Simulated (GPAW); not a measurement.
# Energy-loss spectra of IF (model structure) at finite momentum

What would EELS show for IF (model structure) at finite q? The structure is a model built here, which may or may not match a known phase. It was built so: All Br replaced by I and Cl replaced by F in the Cmc2_1 structure of BrCl. The cell given below was relaxed beforehand with the unnamed code.

Main program and level: GPAW 26.7.0; DFT, revPBE, plane-wave PAW (GPAW data sets), scalar-relativistic, RPA, finite momentum transfer.

## Step 1: The structure

It takes space group Cmcm (No. 63, orthorhombic). The conventional cell has a = 9.491 Å, b = 5.898 Å, c = 7.833 Å, α = 90.00°, β = 90.00°, γ = 90.00°. Nearest to I lie 2 F at 2.19 Å. F has 2 I at 2.19 Å nearest. All Br replaced by I and Cl replaced by F in the Cmc2_1 structure of BrCl. Farther neighbours and most contacts between anions are not listed.

Coordinates:

```cif
data_structure
_symmetry_space_group_name_H-M 'Cmcm'
_symmetry_Int_Tables_number 63
_cell_length_a 9.4909
_cell_length_b 5.8982
_cell_length_c 7.8331
_cell_angle_alpha 90.000
_cell_angle_beta 90.000
_cell_angle_gamma 90.000
_cell_volume 438.49
loop_
_atom_site_label
_atom_site_type_symbol
_atom_site_symmetry_multiplicity
_atom_site_Wyckoff_symbol
_atom_site_fract_x
_atom_site_fract_y
_atom_site_fract_z
_atom_site_occupancy
I1 I 4 a 0.50000 0.50000 0.50000 1
F1 F 4 c 0.50000 0.33486 0.25000 1
```

## Step 2: Bands for the response

At the fixed density, many empty bands are solved on the mesh of the response, since the spectrum sums over them.

This step: DFT, revPBE, plane-wave PAW (GPAW data sets), scalar-relativistic, bands at fixed density (GPAW 26.7.0).

nscf.py

```python
from ase.dft.bandgap import bandgap
from gpaw import GPAW, FermiDirac

calc = GPAW('gs.gpw').fixed_density(kpts={'size': (6, 6, 4), 'gamma': True}, nbands=36, convergence={'bands': 30},
                                    occupations=FermiDirac(0.001), txt='nscf.txt')
print('gap (eV)', bandgap(calc, output=None)[0])
print('direct gap (eV)', bandgap(calc, direct=True, output=None)[0])
calc.write('full.gpw', mode='all')
```

Started as:

```sh
$ OMP_NUM_THREADS=1 python nscf.py
```

Numbers of over 12 decimals in the logs are rounded to 6 here.

Output:

```text
Diagonalizing LCAO Hamiltonian
Converting LCAO to pw mode
convergence criteria:
- Maximum integral of absolute [eigenst]ate change: 4e-08 eV^2 / valence electron
maximum number of iterations: 150

SCF iterations
|iter     |      energy | eigst |  dens |
|iter:   1||             | +2.66 |       |
|iter:   2||             | +1.52 |       |
|iter:   3||             | +0.35 |       |
[...]
|iter:   9||             | -5.99 |       |
|iter:  10||             | -7.02 |       |
|iter:  11||             | -7.78c|       |
SCF steps: 11
  __  _  _
 | _ |_)|_||  |
 |__||  | ||/\| - 26.7.0

Versions:
  Python: 3.12.14
  ASE:    3.29.0
  Numpy:  2.5.5
  Scipy:  1.18.1
  Libxc:  7.0.0

Input parameters:
  mode=PW(ecut=500.0),
  convergence={'bands': 30},
  gpts=array([30, 30, 42]),
  kpts=MonkhorstPack(size=(6, 6, 4), gamma=True),
  maxiter=150,
  nbands=36,
  occupations=Occupations(name='fermi-dirac', width=0.001, fixmagmom=False),
  parallel={},
  xc=XC(name='revPBE')

--- standard output ---
gap (eV) 1.115859
direct gap (eV) 1.115859
```

Run time: 2.2 min. Hardware: 1 thread of Arm Neoverse V2, shared host; peak memory 0.41 GiB.

Read-outs, printed or worked out from the files:

| Property | Result |
| --- | --- |
| gap on the k-mesh | 1.116 eV |
| direct gap on the mesh | 1.116 eV |

## Step 3: Loss at finite momentum

The inverse dielectric function at finite momentum is what electrons and inelastic X-rays measure.

This step: DFT, revPBE, plane-wave PAW (GPAW data sets), scalar-relativistic, RPA, finite momentum transfer (GPAW 26.7.0).

eels.py

```python
import numpy as np
from gpaw.response.df import DielectricFunction

df = DielectricFunction('full.gpw', frequencies={'type': 'nonlinear', 'domega0': 0.03, 'omega2': 8},
                        ecut=80,
                        eta=0.1,
                        nbands=30,
                        txt='df.txt')
for i, q_c in enumerate([[0.0000000000, 0.0000000000, 0.2500000000], [0.0000000000, 0.0000000000, 0.5000000000], [0.0000000000, 0.0000000000, 0.7500000000], [0.0000000000, 0.0000000000, 1.0000000000]]):
    df.get_eels_spectrum(xc='RPA', q_c=np.array(q_c), filename=f'eels_{i}.csv')
```

Started as:

```sh
$ OMP_NUM_THREADS=1 python eels.py
```

Output:

```text
Using integrator: PointIntegrator
NonLinearFrequencyDescriptor(from 0.000 to 36.497 eV, 422 points)
Nonperiodic BCs:  [False False False]
Using integrator: PointIntegrator
NonLinearFrequencyDescriptor(from 0.000 to 36.497 eV, 422 points)
Nonperiodic BCs:  [False False False]

Calculating chi0 body with:
    Ground state adapter containing:
    Number of spins: 1
    Number of kpoints: 144
    Number of irreducible kpoints: 47
    Number of completely occupied states: 14
    Number of partially occupied states: 14

    Linear response parametrization:
    q_c: [0.0, 0.0, 0.25]
    Number of frequency points: 422
    Planewave cutoff: 80.0
    Number of bands: 30
    Number of planewaves: 355
    Broadening (eta): 0.1

Integrating chi0 body.

Symmetries of q_c:
    Direct symmetries (Uq -> q): 2
    Indirect symmetries (TUq -> q): 0
In total 2 allowed symmetries.

84 groups of equivalent kpoints. 41.666667% reduction.

Integral kind: spectral function
```

It took 2.4 min on 1 thread; peak memory 2.6 GiB.

Read-outs, printed or worked out from the files:

| Property | Result |
| --- | --- |
| centre of weight of the strongest loss peak in the window | 2.131 eV |

The loss function −Im 1/ε(q,E) has structure finer than the step of the table below, so its rows give means over 0.1 eV, whole bins alone (the curve runs from 0 to 5.17 eV). Peaks (eV: height): q = 0.20 Å⁻¹ 2.13: 0.371, 3.14: 0.153; q = 0.40 Å⁻¹ 1.66: 0.101, 1.99: 0.104, 2.24: 0.113, 2.90: 0.0544, 3.26: 0.0725, 4.02: 0.0579, 4.42: 0.0887; q = 0.60 Å⁻¹ 1.56: 0.0493, 2.13: 0.0889, 4.56: 0.193.

The momentum lies along (0.00, 0.00, 1.00); shown as far as the bands summed reach, 5 eV; sum at mesh points, not converged in k. The loss function −Im 1/ε(q,E) by energy loss; means over each step:

| energy loss (eV) | q = 0.20 Å⁻¹ | q = 0.40 Å⁻¹ | q = 0.60 Å⁻¹ |
| --- | --- | --- | --- |
| 0.1 | 3.5e-4 | 2.7e-4 | 1.6e-4 |
| 0.2 | 7.2e-4 | 5.6e-4 | 3.3e-4 |
| 0.3 | 0.00109 | 8.5e-4 | 5.1e-4 |
| 0.4 | 0.00148 | 0.00117 | 6.9e-4 |
| 0.5 | 0.00191 | 0.00152 | 9.0e-4 |
| 0.6 | 0.00238 | 0.00192 | 0.00115 |
| 0.7 | 0.00292 | 0.00240 | 0.00144 |
| 0.8 | 0.00355 | 0.00298 | 0.00180 |
| 0.9 | 0.00430 | 0.00373 | 0.00228 |
| 1.0 | 0.00522 | 0.00474 | 0.00297 |
| 1.1 | 0.00643 | 0.00621 | 0.00404 |
| 1.2 | 0.00811 | 0.00856 | 0.00594 |
| 1.3 | 0.0106 | 0.0129 | 0.00999 |
| 1.4 | 0.0146 | 0.0223 | 0.0196 |
| 1.5 | 0.0217 | 0.0425 | 0.0384 |
| 1.6 | 0.0356 | 0.0790 | 0.0462 |
| 1.7 | 0.0601 | 0.0906 | 0.0312 |
| 1.8 | 0.0835 | 0.0709 | 0.0228 |
| 1.9 | 0.0996 | 0.0867 | 0.0264 |
| 2.0 | 0.170 | 0.0995 | 0.0429 |
| 2.1 | 0.319 | 0.0883 | 0.0766 |
| 2.2 | 0.265 | 0.105 | 0.0646 |
| 2.3 | 0.121 | 0.0816 | 0.0284 |
| 2.4 | 0.0646 | 0.0392 | 0.0145 |
| 2.5 | 0.0437 | 0.0242 | 0.00950 |
| 2.6 | 0.0395 | 0.0207 | 0.00739 |
| 2.7 | 0.0500 | 0.0251 | 0.00695 |
| 2.8 | 0.0853 | 0.0406 | 0.00771 |
| 2.9 | 0.131 | 0.0512 | 0.00831 |
| 3.0 | 0.124 | 0.0395 | 0.00737 |
| 3.1 | 0.136 | 0.0400 | 0.00659 |
| 3.2 | 0.124 | 0.0612 | 0.00597 |
| 3.3 | 0.0625 | 0.0587 | 0.00552 |
| 3.4 | 0.0346 | 0.0303 | 0.00564 |
| 3.5 | 0.0260 | 0.0193 | 0.00611 |
| 3.6 | 0.0258 | 0.0165 | 0.00701 |
| 3.7 | 0.0311 | 0.0187 | 0.00839 |
| 3.8 | 0.0323 | 0.0243 | 0.0106 |
| 3.9 | 0.0318 | 0.0349 | 0.0152 |
| 4.0 | 0.0250 | 0.0522 | 0.0254 |
| 4.1 | 0.0198 | 0.0475 | 0.0436 |
| 4.2 | 0.0199 | 0.0383 | 0.0475 |
| 4.3 | 0.0237 | 0.0532 | 0.0465 |
| 4.4 | 0.0240 | 0.0807 | 0.0754 |
| 4.5 | 0.0204 | 0.0571 | 0.153 |
| 4.6 | 0.0199 | 0.0296 | 0.152 |
| 4.7 | 0.0215 | 0.0200 | 0.0693 |
| 4.8 | 0.0250 | 0.0171 | 0.0350 |
| 4.9 | 0.0320 | 0.0169 | 0.0243 |
| 5.0 | 0.0455 | 0.0189 | 0.0226 |
| 5.1 | 0.0628 | 0.0240 | 0.0267 |

## Step 4: What came out

| Quantity | Value |
| --- | --- |
| centre of weight of the strongest loss peak in the window (loss at finite momentum, q = 0.20 per Å) | 2.13 eV |

What this shows: At q = 0.20 Å⁻¹ the loss function has distinct maxima near 2.1 eV, 2.9 eV and 3.1 eV. Heights and fine structure depend on the k-mesh and the broadening typed. Spin-orbit coupling is left out although heavy atoms are present. The window ends at 5 eV, and stronger loss can lie above it. Excitons are missing, and the revPBE gap sets the onset of loss too low as a rule. Besides steps told in other documents, this task had 1 run with a known fault of program or setting; those not told in a step above aren't shown.

[Machine, clock and banner lines and Python warnings are left out of the logs.]

[Logs are printed without paths, hosts, clocks, repeated set-up lines and the standing remarks that a program may print on its own settings, such as how far it seeks lower states.]

[Hosts, paths, dates, database ids (printed as entryN), source tags and the programs' standing remarks are cut or masked in the printed files.]
